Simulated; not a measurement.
# EuFe2Si2: which magnetic order is lowest, part 2 of 2

Wanted: the moments of EuFe2Si2 and the energy of each order that was tried.

Plane-wave spin-polarised DFT; first run at LDA with U = 6 eV on Eu f; each input names its own settings.

So far, largest site moment (μB): step 2 (start 1: ferro +++) 6.83; step 3 (ferrimagnetic, start moments [7.0, 2.8, -2.8, 0.0, 0.0] μB …) 6.84.

**4. Order 3, typed as antiferro q=(0,1/2,0) +−−++− (continued)**

Level of this step: LDA with U = 6 eV on Eu f; plane-wave spin-polarised DFT, collinear, default PAW files, self-consistent single point.

Site moment by atom:

```tsv
atom	site moment (μB)
Eu1	6.82
Eu2	-6.82
Fe3	-0.11
Fe4	0.11
Fe5	0.11
Fe6	-0.11
Si7	0.00
Si8	0.00
Si9	0.00
Si10	0.00
```

The run ends antiferromagnetic, with moments up to 6.82 μB; some typed moments fell under 0.15 μB, 1.58 meV an atom above the first run in free energy.

**5. Start 4: antiferro q=(0,0,1/2) +−+−+−**

The density is converged from the given moments; the state reached depends on that start.

This order needs a doubled cell of 10 atoms.

This run holds the same structure in another cell (b 11.668 → 5.834 Å, c 5.834 → 11.668 Å).

Input file input.yaml:

```yaml
crystal:
  lattice:
    - [-1.96283885, 1.96283885, 5.13153504]
    - [1.96283885, -1.96283885, 5.13153504]
    - [3.9256777, 3.9256777, -10.26307008]
  atoms:
    - { symbol: Eu, position: [0.0, 0.0, 0.0], spin: 7.0 }
    - { symbol: Eu, position: [0.0, 0.0, 0.5], spin: -7.0 }
    - { symbol: Fe, position: [0.75, 0.25, 0.25], spin: 2.8 }
    - { symbol: Fe, position: [0.75, 0.25, 0.75], spin: -2.8 }
    - { symbol: Fe, position: [0.25, 0.75, 0.25], spin: 2.8 }
    - { symbol: Fe, position: [0.25, 0.75, 0.75], spin: -2.8 }
    - { symbol: Si, position: [0.36414815, 0.36414815, 0.0] }
    - { symbol: Si, position: [0.36414815, 0.36414815, 0.5] }
    - { symbol: Si, position: [0.63585185, 0.63585185, 0.0] }
    - { symbol: Si, position: [0.63585185, 0.63585185, 0.5] }
magnetization:
  spin_polarized: true
kpoints:
  mp_grid: { grid: [14, 14, 7] }
hamiltonian:
  xc: lda
  hubbard:
    sites: [{ species: Eu, l: f, u_eff: 6.0 }]
    projectors: ortho-atomic
scf:
  occupations: { method: fermi_dirac, width: 0.1 }
  lower_state_search: "off"
checkpoint:
  write: ground.run
  compress: false
  write_wavefunctions: false
  write_every: 100000
```

Run with:

```sh
$ dft run input.yaml --threads 4 --pin off --max-ram 8192MiB --backend cpu --events-out ev --progress --plain --runs-dir out
```

Numbers of over 12 decimals in the logs are rounded to 6 here.

The program printed:

```text
[...]
Crystal: 10 atoms, lattice volume = 158.164 Å³
Basis set: ecut = 420 eV, 3099 PW (Γ), FFT grids on a1+a2+a3, a2, −a1+a2
Bands: 84, of which v1, the nominal top of the filled ones, is band 57 counted from 1 (56 counted from 0)
Symmetry: 4 space group operations
[...]
k-points: 228 of 1372 (time reversal used)
[...]
Free energy (F): -37250.487994 eV
[...]
Internal energy: -37250.121873 eV  (E = F + TS)
E sigma→0 (E₀):  -37250.304934 eV
Entropy (-TS):   -0.366121 eV (-36.612 meV/atom)
Fermi energy:    13.137206 eV
[...]
Occupation matrices written to <dir>
[key lines of the parts left out:]
SCF converged after 29 iterations
Magnetization: 0.0000 μB (57.0000 up, 57.0000 down)
```

The job ended after 4.3 min (4 threads of Arm Neoverse V2, shared host; peak memory 4.1 GiB).

The run ends antiferromagnetic, with moments up to 6.82 μB; some typed moments fell under 0.15 μB, 1.50 meV an atom above the first run in free energy.

**6. Start 5: antiferro q=(1/2,1/2,1/2) +−+−+−**

This order needs a doubled cell of 10 atoms.

This run holds the same structure in another cell (a 5.834 → 11.668 Å, b 5.834 → 10.263 Å, c 11.668 → 3.926 Å, α 140.7 → 90.0°, β 140.7 → 70.3°, γ 56.8 → 28.4°).

input.yaml, the sections that differ from step 5:

```yaml
crystal:
  lattice:
    - [-3.9256777, 3.9256777, 10.26307008]
    - [0.0, 0.0, 10.26307008]
    - [0.0, 3.9256777, 0.0]
  atoms:
    - { symbol: Eu, position: [0.0, 0.0, 0.0], spin: 7.0 }
    - { symbol: Eu, position: [0.5, 0.0, 0.0], spin: -7.0 }
    - { symbol: Fe, position: [0.0, 0.25, 0.5], spin: 2.8 }
    - { symbol: Fe, position: [0.5, 0.25, 0.5], spin: -2.8 }
    - { symbol: Fe, position: [0.5, 0.75, 0.5], spin: 2.8 }
    - { symbol: Fe, position: [0.0, 0.75, 0.5], spin: -2.8 }
    - { symbol: Si, position: [0.0, 0.36414815, 0.0] }
    - { symbol: Si, position: [0.5, 0.36414815, 0.0] }
    - { symbol: Si, position: [0.0, 0.63585185, 0.0] }
    - { symbol: Si, position: [0.5, 0.63585185, 0.0] }
kpoints:
  mp_grid: { grid: [7, 14, 14] }
# magnetization, hamiltonian, scf, checkpoint: as in step 5
```

The program printed:

```text
[...]
Crystal: 10 atoms, lattice volume = 158.164 Å³
Basis set: ecut = 420 eV, 3123 PW (Γ)
Bands: 84, of which v1, the nominal top of the filled ones, is band 57 counted from 1 (56 counted from 0)
Symmetry: 8 space group operations
[...]
k-points: 144 of 1372 (time reversal used)
[...]
Starting moments: Σ|m| = 25.2 μB on 6 of 10 sites
[...]
Free energy (F): -37250.502018 eV
[...]
Internal energy: -37250.164670 eV  (E = F + TS)
E sigma→0 (E₀):  -37250.333344 eV
Entropy (-TS):   -0.337348 eV (-33.735 meV/atom)
Fermi energy:    13.171913 eV
[...]
Occupation matrices written to <dir>
[key lines of the parts left out:]
SCF converged after 22 iterations
Magnetization: 0.0000 μB (57.0000 up, 57.0000 down)
```

Elapsed: 1.9 min, on 4 threads; peak memory 2.8 GiB; 7.6 min of CPU time.

The run ends antiferromagnetic, with moments up to 6.82 μB, 0.0978 meV an atom above the first run in free energy.

**7. Energies of the orders**

Lowest of the starts tried; no proof of the ground state; «order kept» is no where a typed moment turned over or fell under 0.15 μB. Ranking, by row:

```tsv
typed order	final state	order kept	energy over the lowest (meV an atom)	energy (meV a magnetic atom)	largest moment (μB)	net moment (μB a cell)	atoms
ferri ++-	ferrimagnetic	no	0	0	6.838	5.896	5
ferro +++	ferromagnetic	yes	3.446	5.744	6.826	7.877	5
antiferro q=(1/2,1/2,1/2) +-+-+-	antiferromagnetic	yes	3.544	5.907	6.821	0	10
antiferro q=(0,0,1/2) +-+-+-	antiferromagnetic	no	4.946	8.244	6.82	0	10
antiferro q=(0,1/2,0) +--++-	antiferromagnetic	no	5.03	8.383	6.821	0	10
```

**8. Summary of results**

- lowest state found: ferrimagnetic (typed ferri ++−)
- largest site moment in that state: 6.84 μB
- net moment a cell in that state: 5.9 μB
- next state: ferromagnetic, 5.74 meV a magnetic atom higher

Of the runs that finished, the ferrimagnetic state from the start «ferri ++−» lies lowest, with moments up to 6.84 μB, 5.7 meV a magnetic atom below the next, a ferromagnetic state. 3 of 5 starts lost or turned typed moments, so their energies belong to the state reached, not the one typed.

What this leaves open: Only free energies at a smearing of 0.1 eV are compared; with states at the Fermi level the differences shift at zero width. Only 5 distinct collinear end states were compared; further patterns, canted and longer-period orders are not in the ranking. The cell is a computed entry of a database, at its computed volume; whether it is the phase that this substance takes at low temperature was not checked, so the results belong to this structure alone. The program's own search for lower states was off in the run that this rests on. The 4f shell is half filled, so it carries no orbital moment to first order.

[Logs and program files are shortened in this print: banners, set-up blocks, solver, clock and traceback lines can be left out without a mark of their own.]

[Logs are printed without paths, hosts, clocks, repeated set-up lines and the standing remarks that a program may print on its own settings, such as how far it seeks lower states.]

[Hosts, paths, dates, database ids (printed as entryN), source tags and the programs' standing remarks are cut or masked in the printed files.]

[Where a cell is said to come from a database of computed structures, the database is the Materials Project.]
